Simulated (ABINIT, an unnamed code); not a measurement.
# Quasiparticle gap of BeSe (F-43m) in ABINIT, part 3 of 3

Wanted: ground state, empty states, screening and self-energy for BeSe (F-43m).

ABINIT 10.8.3.22 (patched build); PBE and many-body steps on it, plane waves. Known limits of the many-body steps: not at the basis limit; exchange with frozen shells missing; no spin-orbit coupling; coarse k mesh.

So far. Step 4 (Empty states on the mesh, 4×4×4 mesh, 91 bands): On this mesh the gap is 2.536 eV. Step 5 (Screening, 4×4×4 mesh, 83 bands, screening to 176.9 eV): Local fields lower ε∞ by 12 %. On a Γ-centred mesh this coarse the value itself is usually too large, while a short band sum pulls it down.

The database entry behind the starting cell differs from later determinations by our own check (about 1.3 % short), so it need not match the best structure at ambient conditions.

**6. Self-energy, 4×4×4 mesh, 83 bands, screening to 176.9 eV**

The self-energy is evaluated for the states that the input lists, and the levels follow from it, in one-shot runs by the linearised quasiparticle equation.

This step: G0W0 on PBE, plane waves, norm-conserving pseudopotentials.

The input, run.abi:

```
acell 3*1.0 Angstrom
rprim 
  0.000000000000 2.535000000000 2.535000000000
  2.535000000000 -0.000000000000 2.535000000000
  2.535000000000 2.535000000000 -0.000000000000
ntypat 2
znucl 4 34
natom 2
typat 1 2
xred 
  0.000000000000 0.000000000000 0.000000000000
  0.250000000000 0.250000000000 0.250000000000
pp_dirpath "pseudos"
pseudos "Be.upf, Se.upf"
ecut 39
ngkpt 4 4 4
nshiftk 1
shiftk 0 0 0
kptopt 1
chksymbreak 0
istwfk *1
occopt 1
irdwfk 1
optdriver 4
nband 83
gwcalctyp 0
ecutsigx 39
symsigma 1
nkptgw 2
kptgw 
  0.0000000000 0.0000000000 0.0000000000
  0.5000000000 0.5000000000 0.0000000000
bdgw 
  8 14
  9 12
ecuteps 6.5
irdscr 1
ppmodel 1
indata_prefix "in"
outdata_prefix "out"
tmpdata_prefix "tmp"
```

On the command line:

```sh
$ abinit run.abi > log
```

Numbers of over 12 decimals in the logs are rounded to 6 here.

The program printed:

```text
.Version 10.8.3.22 of ABINIT. v10.8.2 released Aug 2026.

 Symmetries : space group F-4 3 m (#216); Bravais cF (face-center cubic)
[... echo of the input left out ...]
== DATASET  1 ==================================================================
-   mpi_nproc: 1, omp_nthreads: -1 (-1 if OMP is not activated)

--- !DatasetInfo
iteration_state: {dtset: 1, }
dimensions: {natom: 2, nkpt: 8, mband: 83, nsppol: 1, nspinor: 1, nspden: 1, mpw: 2637, }
cutoff_energies: {ecut:  39.0, pawecutdg:  -1.0, }
electrons: {nelect:   2.00000000E+01, charge:   0.00000000E+00, occopt:   1.00000000E+00, tsmear:   1.00000000E-02, }

 SIGMA: Calculation of the GW corrections

 Based on a program developped by R.W. Godby, V. Olevano, G. Onida, and L. Reining.
 Incorporated in ABINIT by V. Olevano, G.-M. Rignanese, and M. Torrent.
.Using double precision arithmetic ; gwpc =  8

[... cell and pseudopotentials left out ...]
--------------------------------------------------------------------------------

 ==== K-mesh for the wavefunctions ====
 Number of points in the irreducible wedge :     8
[... list of points left out ...]
 Together with 24 symmetry operations and time-reversal symmetry
 yields    64 points in the full Brillouin Zone.

 ==== Q-mesh for screening function ====
 Number of points in the irreducible wedge :     8
[... list of points left out ...]
 Together with 24 symmetry operations and time-reversal symmetry
 yields    64 points in the full Brillouin Zone.

 vcoul_init : cutoff-mode = AUXILIARY_FUNCTION
 q-points for optical limit:   1
     1)      0.000010    0.000020    0.000030
 setmesh: FFT mesh size selected  =    40x   40x   40
          total number of points  =        64000

 Number of electrons calculated from density =   20.0000; Expected =   20.0000
 average of density, n =  0.090964
 r_s =    1.3794
 omega_plasma =   29.0931 [eV]

 === KS Band Gaps ===
  >>>> For spin  1
   Minimum direct gap =   4.6980 [eV], located at k-point      :   0.0000  0.0000  0.0000
   Fundamental gap    =   2.5364 [eV], Top of valence bands at :   0.0000  0.0000  0.0000
                                       Bottom of conduction at :   0.5000  0.5000  0.0000
 SIGMA fundamental parameters:
 PLASMON POLE MODEL  1
 number of plane-waves for SigmaX                 2637
 number of plane-waves for SigmaC and W            169
 number of plane-waves for wavefunctions          2637
 number of bands                                    83
 number of independent spin polarizations            1
 number of spinorial components                      1
 number of k-points in IBZ                           8
 number of q-points in IBZ                           8
 number of symmetry operations                      24
 number of k-points in BZ                           64
 number of q-points in BZ                           64
 number of frequencies for dSigma/dE                 9
 frequency step for dSigma/dE [eV]                0.25
 number of omega for Sigma on real axis              0
 max omega for Sigma on real axis  [eV]           0.00
 zcut for avoiding poles [eV]                     0.10

 EPSILON^-1 parameters (SCR file):
 dimension of the eps^-1 matrix on file            169
 dimension of the eps^-1 matrix used               169
 number of plane-waves for wavefunctions          2637
 number of bands                                    83
 number of q-points in IBZ                           8
 number of frequencies                               2
 number of real frequencies                          1
 number of imag frequencies                          1

 matrix elements of self-energy operator (all in [eV])

 Perturbative Calculation

--- !SelfEnergy_ee
iteration_state: {dtset: 1, }
kpoint     : [   0.000,    0.000,    0.000, ]
spin       : 1
KS_gap     :    4.698
QP_gap     :    6.470
Delta_QP_KS:    1.772
data: !SigmaeeData |
     Band     E0 <VxcDFT>   SigX SigC(E0)      Z dSigC/dE  Sig(E)    E-E0       E
        8   4.095 -14.348 -18.023   1.801   0.810  -0.234 -15.867  -1.519   2.575
        9   4.095 -14.348 -18.023   1.801   0.810  -0.234 -15.867  -1.519   2.575
       10   4.095 -14.348 -18.023   1.801   0.810  -0.234 -15.867  -1.519   2.575
       11   8.793 -12.390  -7.761  -4.320   0.819  -0.222 -12.137   0.253   9.046
       12   9.119 -10.924  -5.780  -4.308   0.816  -0.225 -10.242   0.682   9.801
       13   9.119 -10.924  -5.780  -4.308   0.816  -0.225 -10.242   0.682   9.801
       14   9.119 -10.924  -5.780  -4.308   0.816  -0.225 -10.242   0.682   9.801

--- !SelfEnergy_ee
iteration_state: {dtset: 1, }
kpoint     : [   0.500,    0.500,    0.000, ]
spin       : 1
KS_gap     :    5.347
QP_gap     :    7.123
Delta_QP_KS:    1.776
data: !SigmaeeData |
     Band     E0 <VxcDFT>   SigX SigC(E0)      Z dSigC/dE  Sig(E)    E-E0       E
        9   1.285 -12.815 -17.053   2.354   0.798  -0.253 -14.319  -1.504  -0.220
       10   1.285 -12.815 -17.053   2.354   0.798  -0.253 -14.319  -1.504  -0.220
       11   6.631  -9.438  -5.262  -3.848   0.828  -0.207  -9.166   0.272   6.903
       12   8.295 -10.266  -5.601  -4.034   0.823  -0.215  -9.746   0.520   8.815

== END DATASET(S) ==============================================================
================================================================================

 -outvars: echo values of variables after computation  --------
           etotal      0.0000000000E+00
            nband          83
             nkpt           8
          spgroup         216
 [... the other variables as echoed above ...]

 Calculation completed.
```

Numbers from this step:

| Property | Result |
| --- | --- |
| G0W0 gap on the points computed | 4.328 eV |
| starting gap on the mesh | 2.536 eV |
| k of the valence top | 0, 0, 0 |
| k of the conduction bottom | 0.5, 0.5, 0 |
| Z at the valence top | 0.81 |
| Z at the conduction bottom | 0.828 |
| least direct G0W0 gap on the computed points | 6.471 eV |

The gap on the mesh goes from 2.54 eV to 4.33 eV, a correction of +1.79 eV.

Limits: finite bands, cutoff and mesh; exchange with frozen shells missing; no spin-orbit coupling; coarse k mesh. v1 is the top filled band, c1 the lowest empty one. The levels before and after the correction (eV, zero at the valence-band top of each column):

```tsv
	conduction bottom	valence top
Kohn-Sham	2.54	0.00
G0W0	4.33	0.00
```

```tsv
	level	energy (eV)
Kohn-Sham	Γ v3-v1	0.000
Kohn-Sham	Γ c1	4.698
Kohn-Sham	Γ c2-c4	5.024
Kohn-Sham	(0.5 0.5 0) v2-v1	-2.810
Kohn-Sham	(0.5 0.5 0) c1	2.536
Kohn-Sham	(0.5 0.5 0) c2	4.200
G0W0	Γ v3-v1	0.000
G0W0	Γ c1	6.471
G0W0	Γ c2-c4	7.226
G0W0	(0.5 0.5 0) v2-v1	-2.795
G0W0	(0.5 0.5 0) c1	4.328
G0W0	(0.5 0.5 0) c2	6.240
```

**8. Results**

```json
{"PBE gap": "2.54 eV, indirect", "G0W0 gap on the mesh": "4.33 eV", "GW settings": "4×4×4 mesh, 83 bands, screening to 176.9 eV, Godby-Needs plasmon pole", "known limits": "not at the basis limit; exchange with frozen shells missing; no spin-orbit coupling; coarse k mesh"}
```

G0W0 moves the gap on the mesh from 2.54 eV to 4.33 eV (+1.79 eV), with Z of 0.81 and 0.83 at the edges. Local fields lower the RPA ε∞ on this mesh from 7.89 to 6.91; a Γ-centred mesh this coarse tends to raise both, most where the direct gap is narrow, while a short band sum lowers them. Only 2 of the mesh's irreducible points were corrected, so a valley elsewhere could overtake. Bands and cutoff are finite, so the gap is not at the basis limit. The miss can reach some tenths of an eV and take either sign; the mesh is an error of its own. In the G0W0 run levels were corrected at 2 k points alone, so a gap called «on the mesh» is the least over those, and an edge elsewhere would be missed. The 4×4×4 mesh is coarse for this cell, which bears on the long-range parts of exchange and screening. The norm-conserving file of at least one element keeps a d shell over frozen s and p shells of the same row. Exchange with those shells is missing from the self-energy, an error of 0.3 to 0.9 eV in cases checked, whose sign depends on which edge lies on those atoms. The many-body steps are scalar-relativistic: spin-orbit coupling is not in them.

[Paths, hosts, dates, memory and timing lines, banners, echoed tables and standing remarks are left out of the program output.]

[Logs are printed without paths, hosts, clocks, repeated set-up lines and the standing remarks that a program may print on its own settings, such as how far it seeks lower states.]

[Runs of the session that timed out or met a known fault of the program may be left out.]

[Hosts, paths, dates, database ids (printed as entryN), source tags and the programs' standing remarks are cut or masked in the printed files.]

[G0W0 gaps are taken among the corrected bands and points alone; a level outside them can change the order at an edge.]

[Where the unnamed code stands beside ABINIT at settings called matched, ABINIT's density can come from a denser mesh and the files from another edition; pairs whose starting gaps differed by over 0.03 eV were left out, so agreement reads better than it is.]
